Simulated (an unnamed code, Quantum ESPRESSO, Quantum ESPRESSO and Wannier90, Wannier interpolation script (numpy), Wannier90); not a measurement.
# Spin Hall response of SrTl

How well does SrTl turn a charge current into a spin current?

Main program and level: Quantum ESPRESSO and Wannier90; PBE, plane waves, spinors with spin–orbit coupling; Wannier interpolation.

The database entry behind the starting cell is an old determination (1933), so it need not match the best structure at ambient conditions.

## (1) Set-up

Symmetry: Pm-3m, No. 221, cubic system. The conventional cell has a = 4.032 Å, b = 4.032 Å, c = 4.032 Å, α = 90.00°, β = 90.00°, γ = 90.00°. Nearest to Sr lie 8 Tl at 3.49 Å. Tl has 8 Sr at 3.49 Å nearest. Farther neighbours are not listed.

Coordinates:

```cif
data_structure
_symmetry_space_group_name_H-M 'P 1'
_symmetry_Int_Tables_number 1
_cell_length_a 4.0320
_cell_length_b 4.0320
_cell_length_c 4.0320
_cell_angle_alpha 90.000
_cell_angle_beta 90.000
_cell_angle_gamma 90.000
_cell_volume 65.55
loop_
_atom_site_label
_atom_site_type_symbol
_atom_site_fract_x
_atom_site_fract_y
_atom_site_fract_z
_atom_site_occupancy
Sr1 Sr 0.00000 0.00000 0.00000 1
Tl2 Tl 0.50000 0.50000 0.50000 1
```

The cell is taken from the Crystallography Open Database. 

## (2) The state with spin–orbit coupling

A spin Hall current needs spin–orbit coupling here, so the states are spinors from the start. The run fixes the density and the energy scale for the windows of the Wannier step.

Contents of scf.in:

```
&control
  calculation = 'scf', prefix = 'w', outdir = './tmp', pseudo_dir = './pseudo'
/
&system
  ibrav = 0, nat = 2, ntyp = 2
  ecutwfc = 58
  occupations = 'smearing', smearing = 'fd', degauss = 0.003675
  nbnd = 47
  noncolin = .true., lspinorb = .true.
/
&electrons
  conv_thr = 1e-09, mixing_beta = 0.4, mixing_mode = 'plain', electron_maxstep = 100
/
CELL_PARAMETERS angstrom
 4.03200000 0.00000000 0.00000000
 0.00000000 4.03200000 0.00000000
 0.00000000 0.00000000 4.03200000
ATOMIC_SPECIES
 Sr 1.0 Sr.upf
 Tl 1.0 Tl.upf
ATOMIC_POSITIONS crystal
 Sr 0.00000000 0.00000000 0.00000000
 Tl 0.50000000 0.50000000 0.50000000
K_POINTS automatic
 5 5 5 0 0 0
```

The run is started by

```sh
> OMP_NUM_THREADS=1 mpirun -n 2 pw.x -nk 2 -in scf.in > scf.out
```

The program printed:

```text
[excerpt: banner, timings and solver notes left out]
Program PWSCF v.7.5 starts
     bravais-lattice index     =            0
     lattice parameter (alat)  =       7.6194  a.u.
     unit-cell volume          =     442.3420 (a.u.)^3
     number of atoms/cell      =            2
     number of atomic types    =            2
     number of electrons       =        23.00
     number of Kohn-Sham states=           47
     kinetic-energy cutoff     =      58.0000  Ry
     charge density cutoff     =     232.0000  Ry
     scf convergence threshold =      1.0E-09
     mixing beta               =       0.4000
     number of iterations used =            8  plain     mixing
     Exchange-correlation= PBE
                           (   1   4   3   4   0   0   0)
     Non magnetic calculation with spin-orbit
     celldm(1)=   7.619376  celldm(2)=   0.000000  celldm(3)=   0.000000
     celldm(4)=   0.000000  celldm(5)=   0.000000  celldm(6)=   0.000000
     crystal axes: (cart. coord. in units of alat)
               a(1) = (   1.000000   0.000000   0.000000 )
               a(2) = (   0.000000   1.000000   0.000000 )
               a(3) = (   0.000000   0.000000   1.000000 )
     reciprocal axes: (cart. coord. in units 2 pi/alat)
               b(1) = (  1.000000  0.000000  0.000000 )
               b(2) = (  0.000000  1.000000  0.000000 )
               b(3) = (  0.000000  0.000000  1.000000 )
     PseudoPot. # 1 for Sr read from file:
     ./pseudo/Sr.upf
     Pseudo is Norm-conserving + core correction, Zval = 10.0
     Generated using ONCVPSP code by D. R. Hamann
     PseudoPot. # 2 for Tl read from file:
     ./pseudo/Tl.upf
     Pseudo is Norm-conserving + core correction, Zval = 13.0
     Generated using ONCVPSP code by D. R. Hamann
     atomic species   valence    mass     pseudopotential
     Sr               10.00     1.00000     Sr( 1.00)
     Tl               13.00     1.00000     Tl( 1.00)
     48 Sym. Ops., with inversion, found
   Cartesian axes
     site n.     atom                  positions (alat units)
         1        Sr     tau(   1) = (   0.0000000   0.0000000   0.0000000  )
         2        Tl     tau(   2) = (   0.5000000   0.5000000   0.5000000  )
     number of k points=    10  Fermi-Dirac smearing, width (Ry)=  0.0037
                       cart. coord. in units 2pi/alat
        k(    1) = (   0.0000000   0.0000000   0.0000000), wk =   0.0080000
        k(    2) = (   0.0000000   0.0000000   0.2000000), wk =   0.0480000
[... cut ...]
    18.9808  18.9808  19.8743  19.8743  21.3737  21.3737  21.5171
          k = 0.2000 0.2000 0.4000 (  3306 PWs)   bands (ev):
   -26.5481 -26.5481  -9.3872  -9.3872  -8.2959  -8.2959  -8.2059  -8.2059
    -3.2979  -3.2979  -3.2734  -3.2734  -1.1428  -1.1428  -1.1179  -1.1179
    -1.0710  -1.0710   3.1290   3.1290   7.4853   7.4853   9.4626   9.4626
    10.6632  10.6632  11.5844  11.5844  12.8008  12.8008  13.8293  13.8293
    15.1496  15.1496  16.3971  16.3971  16.8689  16.8689  18.0793  18.0793
    18.4667  18.4667  20.1376  20.1376  21.3019  21.3019  22.7027
          k = 0.2000 0.4000 0.4000 (  3304 PWs)   bands (ev):
   -26.5422 -26.5422  -9.4095  -9.4095  -8.3239  -8.3239  -8.2335  -8.2335
    -3.2909  -3.2909  -3.2703  -3.2703  -1.1640  -1.1640  -1.1020  -1.1020
    -1.0426  -1.0426   3.5475   3.5475   7.9405   7.9405   8.5407   8.5407
    10.5966  10.5966  11.4548  11.4548  13.0078  13.0078  13.0579  13.0579
    15.4761  15.4761  15.8757  15.8757  16.9646  16.9646  18.0867  18.0867
    18.4158  18.4158  20.1256  20.1256  21.9419  21.9419  23.1463
          k = 0.4000 0.4000 0.4000 (  3289 PWs)   bands (ev):
   -26.5363 -26.5363  -9.4325  -9.4325  -8.3126  -8.3126  -8.3120  -8.3120
    -3.2667  -3.2667  -3.2570  -3.2570  -1.1650  -1.1650  -1.0381  -1.0381
    -1.0348  -1.0348   4.1628   4.1628   7.6707   7.6707   8.3426   8.3426
     8.8358   8.8358  12.6874  12.6874  13.0448  13.0448  13.1010  13.1010
    16.1492  16.1492  16.1939  16.1939  16.7860  16.7860  17.6387  17.6387
    18.0754  18.0754  18.7119  18.7119  23.7869  23.7869  24.1837
     the Fermi energy is     9.4377 ev
!    total energy              =    -189.86568013 Ry
     estimated scf accuracy    <          1.7E-11 Ry
     smearing contrib. (-TS)   =      -0.00135249 Ry
     internal energy E=F+TS    =    -189.86432764 Ry
     The total energy is F=E-TS. E is the sum of the following terms:
     one-electron contribution =     -40.97197221 Ry
     hartree contribution      =      33.57391982 Ry
     xc contribution           =     -54.93136842 Ry
     ewald contribution        =    -127.53490683 Ry
     convergence has been achieved in   9 iterations
     XML data file, charge density, pseudopotentials, collected wavefunctions
     Called by init_run:
     Called by electrons:
     Called by c_bands:
     Called by *egterg:
     Called by h_psi:
                                        0.00s GPU  (     242 calls)
     General routines
     Parallel routines
=------------------------------------------------------------------------------=
   JOB DONE.
=------------------------------------------------------------------------------=
=------------------------------------------------------------------------------=
   JOB DONE.
=------------------------------------------------------------------------------=
```

It took 26 s on 2 MPI ranks of Arm Neoverse V1, shared host; 52 s of CPU time.

Numbers from this step:

```yaml
fermi_energy: 9.438 eV
```

The run, held to time reversal, converged; its Fermi energy lies at 9.44 eV on this program's zero.

## (3) Reference path

A path that lies mostly off the mesh serves as the test of the interpolation.

Contents of bands.in:

```
&control
  calculation = 'bands', prefix = 'w', outdir = './tmp', pseudo_dir = './pseudo', verbosity = 'low'
/
&system
  ibrav = 0, nat = 2, ntyp = 2
  ecutwfc = 58
  occupations = 'smearing', smearing = 'fd', degauss = 0.003675
  nbnd = 47
  noncolin = .true., lspinorb = .true.
/
&electrons
  conv_thr = 1e-09, mixing_beta = 0.4, mixing_mode = 'plain', electron_maxstep = 100, diago_full_acc = .true.
/
CELL_PARAMETERS angstrom
 4.03200000 0.00000000 0.00000000
 0.00000000 4.03200000 0.00000000
 0.00000000 0.00000000 4.03200000
ATOMIC_SPECIES
 Sr 1.0 Sr.upf
 Tl 1.0 Tl.upf
ATOMIC_POSITIONS crystal
 Sr 0.00000000 0.00000000 0.00000000
 Tl 0.50000000 0.50000000 0.50000000
K_POINTS crystal_b
6
 0.00000000 0.00000000 0.00000000 10
 0.00000000 0.50000000 0.00000000 10
 0.50000000 0.50000000 0.00000000 10
 0.00000000 0.00000000 0.00000000 10
 0.50000000 0.50000000 0.50000000 10
 0.00000000 0.50000000 0.00000000 10
```

The run is started by

```sh
> OMP_NUM_THREADS=1 mpirun -n 2 pw.x -nk 2 -in bands.in > bands.out
```

The program printed:

```text
[excerpt: banner, timings and solver notes left out]
[banner, memory and clock lines left out]
     bravais-lattice index     =            0
     lattice parameter (alat)  =       7.6194  a.u.
     unit-cell volume          =     442.3420 (a.u.)^3
     number of atoms/cell      =            2
     number of atomic types    =            2
     number of electrons       =        23.00
     number of Kohn-Sham states=           47
     kinetic-energy cutoff     =      58.0000  Ry
     charge density cutoff     =     232.0000  Ry
     Exchange-correlation= PBE
[...]
k = 0.0000 0.5000 0.0000 (  3362 PWs)   bands (ev):
   -26.5543 -26.5543  -9.3725  -9.3725  -8.3011  -8.3011  -8.1392  -8.1392
    -3.3055  -3.3055  -3.2659  -3.2659  -1.1591  -1.1591  -1.0941  -1.0941
    -1.0764  -1.0764   2.9956   2.9956   6.2684   6.2684  10.5895  10.5895
    10.8921  10.8921  11.1471  11.1471  14.3452  14.3452  15.1883  15.1883
    15.5847  15.5847  16.1257  16.1257  16.9690  16.9690  18.0371  18.0371
    18.2604  18.2604  18.2882  18.2882  18.5617  18.5617  23.5480
     XML data file, pseudopotentials, collected wavefunctions
                                        0.00s GPU  (    1475 calls)
                                        0.00s GPU  (    1475 calls)
```

Run time: 2.1 min. Hardware: 2 MPI ranks.

## (4) States on the Wannier mesh

This interface needs every point of a uniform mesh, without symmetry, and many empty states for the outer window.

Contents of nscf.in:

```
&control
  calculation = 'nscf', prefix = 'w', outdir = './tmp', pseudo_dir = './pseudo', verbosity = 'low'
/
&system
  ibrav = 0, nat = 2, ntyp = 2
  ecutwfc = 58
  occupations = 'smearing', smearing = 'fd', degauss = 0.003675
  nbnd = 72
  noncolin = .true., lspinorb = .true.
  nosym = .true., noinv = .true.
/
&electrons
  conv_thr = 1e-09, mixing_beta = 0.4, mixing_mode = 'plain', electron_maxstep = 100, diago_full_acc = .true.
/
CELL_PARAMETERS angstrom
 4.03200000 0.00000000 0.00000000
 0.00000000 4.03200000 0.00000000
 0.00000000 0.00000000 4.03200000
ATOMIC_SPECIES
 Sr 1.0 Sr.upf
 Tl 1.0 Tl.upf
ATOMIC_POSITIONS crystal
 Sr 0.00000000 0.00000000 0.00000000
 Tl 0.50000000 0.50000000 0.50000000
K_POINTS crystal
64
 0.0000000000 0.0000000000 0.0000000000 0.01562500
 0.0000000000 0.0000000000 0.2500000000 0.01562500
 0.0000000000 0.0000000000 0.5000000000 0.01562500
 ... (the rest of the uniform mesh)
```

The run is started by

```sh
> OMP_NUM_THREADS=1 mpirun -n 2 pw.x -nk 2 -in nscf.in > nscf.out
```

The program printed:

```text
[excerpt: banner, timings and solver notes left out]
[banner, memory and clock lines left out]
     bravais-lattice index     =            0
     lattice parameter (alat)  =       7.6194  a.u.
     unit-cell volume          =     442.3420 (a.u.)^3
     number of atoms/cell      =            2
     number of atomic types    =            2
     number of electrons       =        23.00
     number of Kohn-Sham states=           72
     kinetic-energy cutoff     =      58.0000  Ry
     charge density cutoff     =     232.0000  Ry
[...]
15.5692  15.5692  15.9057  15.9057  16.5704  16.5704  18.8980  18.8980
    19.0313  19.0313  20.7039  20.7039  21.2612  21.2612  21.5559  21.5559
    22.1301  22.1301  25.1940  25.1940  25.4942  25.4942  25.5666  25.5666
    26.3977  26.3977  27.2398  27.2398  27.2702  27.2702  28.7217  28.7217
    31.5003  31.5003  31.5431  31.5431  32.7108  32.7108  33.0057  33.0057
     the Fermi energy is     9.2599 ev
     (compare with:     9.4377 eV, computed in scf)
     XML data file, pseudopotentials, collected wavefunctions
                                        0.00s GPU  (    1530 calls)
                                        0.00s GPU  (    1530 calls)
```

The job ended after 4.3 min (2 MPI ranks; 8.5 min of CPU time).

## (5) The interface to Wannier90

Overlaps between neighbouring points give spreads and the position operator; the spin matrices serve the spin current.

Contents of pw2wan.in:

```
&inputpp
  outdir = './tmp', prefix = 'w', seedname = 'w'
  write_mmn = .true., write_amn = .true., write_spn = .true., spn_formatted = .true.
/
```

The run is started by

```sh
> OMP_NUM_THREADS=1 mpirun -n 2 pw2wannier90.x -in pw2wan.in > pw2wannier90.out
```

The program printed:

```text
[excerpt: banner, timings and solver notes left out]
[banner, memory and clock lines left out]
     Reading nscf_save data
     ./tmp/w.save/
     IMPORTANT: XC functional enforced from input :
     Exchange-correlation= PBE
                           (   1   4   3   4   0   0   0)
     Any further DFT definition will be discarded
     Please, verify this is what you really want
     Reading collected, re-writing distributed wavefunctions
      Spin CASE ( non-collinear )
  Wannier mode is: standalone
  -----------------
  *** Reading nnkp
  -----------------
[...]
0.000000    0.000000    0.000000  1  1  1    1.000000
[... cut ...]
  *** Compute  A projections
  Number of local k points =       64
  AMN calculated
  ---------------
  *** Compute  M
  ---------------
  Number of local k points =       64
  MMN calculated
  ------------------
  *** Compute  Spin
  ------------------
  Number of local k points =       64
  SPIN calculated
  *** Orbital terms are not computed
  *** SHC terms are not computed
  ----------------
  *** Write bands
  ----------------
  *** Plot info is not printed
  *** Parity info is not printed
  ------------
  *** Stop pp
  ------------
     Internal routines:
     Internal routines:
```

Elapsed: 41 s, on 2 MPI ranks.

## (6) Wannier90

The subspace is chosen for smoothness across the zone with the frozen states kept; with no localisation steps the functions are the projections of the trial orbitals on that subspace.

Contents of w.win:

```
num_wann = 26
num_bands = 54
exclude_bands = 1-18
dis_win_max = 30.8
dis_froz_max = 12.44
dis_num_iter = 100
dis_conv_tol = 1e-7
dis_mix_ratio = 0.8
num_iter = 0
conv_tol = 1e-6
conv_window = 4
num_print_cycles = 50
guiding_centres = true
spinors = true
spn_formatted = true
write_u_matrices = true
begin projections
f=0.000000,0.000000,0.000000:s;p;d
f=0.500000,0.500000,0.500000:s;p
end projections
begin unit_cell_cart
ang
 4.03200000 0.00000000 0.00000000
 0.00000000 4.03200000 0.00000000
 0.00000000 0.00000000 4.03200000
end unit_cell_cart
begin atoms_frac
Sr 0.00000000 0.00000000 0.00000000
Tl 0.50000000 0.50000000 0.50000000
end atoms_frac
mp_grid = 4 4 4
begin kpoints
 0.0000000000 0.0000000000 0.0000000000
 0.0000000000 0.0000000000 0.2500000000
 0.0000000000 0.0000000000 0.5000000000
 ... (the rest of the uniform mesh)
end kpoints
```

The run is started by

```sh
> OMP_NUM_THREADS=1 mpirun -n 2 wannier90.x w > wannier90.out
```

The program printed:

```text
[excerpt: banners, tables of k-points and intermediate centres left out]
                                    SYSTEM
                                    ------
                              Lattice Vectors (Ang)
                    a_1     4.032000   0.000000   0.000000
                    a_2     0.000000   4.032000   0.000000
                    a_3     0.000000   0.000000   4.032000
                   Unit Cell Volume:      65.54832  (Ang^3)
                        Reciprocal-Space Vectors (Ang^-1)
                    b_1     1.558330   0.000000   0.000000
                    b_2     0.000000   1.558330   0.000000
                    b_3     0.000000   0.000000   1.558330
 *----------------------------------------------------------------------------*
 |   Site       Fractional Coordinate          Cartesian Coordinate (Ang)     |
 +----------------------------------------------------------------------------+
 | sr   1   0.00000   0.00000   0.00000   |    0.00000   0.00000   0.00000    |
 | tl   1   0.50000   0.50000   0.50000   |    2.01600   2.01600   2.01600    |
 *----------------------------------------------------------------------------*
                                ------------
                                K-POINT GRID
                                ------------
             Grid size =  4 x  4 x  4      Total points =   64
 *---------------------------------- MAIN ------------------------------------*
 |  Number of Wannier Functions               :                26             |
 |  Number of Objective Wannier Functions     :                26             |
 |  Number of input Bloch states              :                54             |
[... cut ...]
 *------------------------------- WANNIERISE ---------------------------------*
[... further iterations ...]
 | Iter  Delta Spread     RMS Gradient      Spread (Ang^2)  |<-- CONV
 +--------------------------------------------------------------------+<-- CONV
 Initial State
      0     0.690E+02     0.0000000000       69.0303481414  <-- CONV
 Final State
  WF centre and spread    1  ( -0.000000, -0.000000, -0.000000 )     3.39229412
  WF centre and spread    2  ( -0.000000,  0.000000,  0.000000 )     3.39229412
  WF centre and spread    3  ( -0.000000,  0.000000,  0.000000 )     3.96097695
  WF centre and spread    4  (  0.000000, -0.000000, -0.000000 )     3.96097695
  WF centre and spread    5  (  0.000000,  0.000000, -0.000000 )     3.96101091
  WF centre and spread    6  (  0.000000,  0.000000,  0.000000 )     3.96101091
  WF centre and spread    7  ( -0.000000,  0.000000,  0.000000 )     3.96101091
  WF centre and spread    8  ( -0.000000,  0.000000, -0.000000 )     3.96101091
  WF centre and spread    9  (  0.000000,  0.000000, -0.000000 )     2.13007151
  WF centre and spread   10  ( -0.000000,  0.000000, -0.000000 )     2.13007151
  WF centre and spread   11  (  0.000000, -0.000000, -0.000000 )     2.01562525
  WF centre and spread   12  (  0.000000, -0.000000, -0.000000 )     2.01562525
  WF centre and spread   13  (  0.000000,  0.000000, -0.000000 )     2.01562525
  WF centre and spread   14  (  0.000000, -0.000000, -0.000000 )     2.01562525
  WF centre and spread   15  (  0.000000, -0.000000,  0.000000 )     2.13007365
  WF centre and spread   16  (  0.000000, -0.000000,  0.000000 )     2.13007365
  WF centre and spread   17  (  0.000000,  0.000000, -0.000000 )     2.01562349
  WF centre and spread   18  (  0.000000,  0.000000, -0.000000 )     2.01562349
  WF centre and spread   19  (  2.016000,  2.016000,  2.016000 )     1.72447757
  WF centre and spread   20  (  2.016000,  2.016000,  2.016000 )     1.72447757
  WF centre and spread   21  (  2.016000,  2.016000,  2.016000 )     2.40279269
  WF centre and spread   22  (  2.016000,  2.016000,  2.016000 )     2.40279269
  WF centre and spread   23  (  2.016000,  2.016000,  2.016000 )     2.40279589
  WF centre and spread   24  (  2.016000,  2.016000,  2.016000 )     2.40279589
  WF centre and spread   25  (  2.016000,  2.016000,  2.016000 )     2.40279589
  WF centre and spread   26  (  2.016000,  2.016000,  2.016000 )     2.40279589
  Sum of centres and spreads ( 16.128000, 16.128000, 16.128000 )    69.03034814
         Spreads (Ang^2)       Omega I      =    42.013123196
        ================       Omega D      =     0.001435805
                               Omega OD     =    27.015789140
    Final Spread (Ang^2)       Omega Total  =    69.030348141
 Writing checkpoint file w.chk... done
 *---------------------------------------------------------------------------*
 |                               PLOTTING                                    |
 *---------------------------------------------------------------------------*
 All done: wannier90 exiting
```

Numbers from this step:

* gauge-invariant spread: 42.01 Å²
* diagonal spread: 0.001436 Å²
* off-diagonal spread: 27.02 Å²
* total spread: 69.03 Å²

(Continued in part 2 of 3.)

[Logs and program files are shortened in this print: banners, set-up blocks, solver, clock and traceback lines can be left out without a mark of their own.]

[Logs are printed without paths, hosts, clocks, repeated set-up lines and the standing remarks that a program may print on its own settings, such as how far it seeks lower states.]

[Hosts, paths, dates, database ids (printed as entryN), source tags and the programs' standing remarks are cut or masked in the printed files.]

[Where a cell is said to come from a database of computed structures, the database is the Materials Project.]

[Lattice constants of own cells that a recipe calls measured were typed without a cited source.]
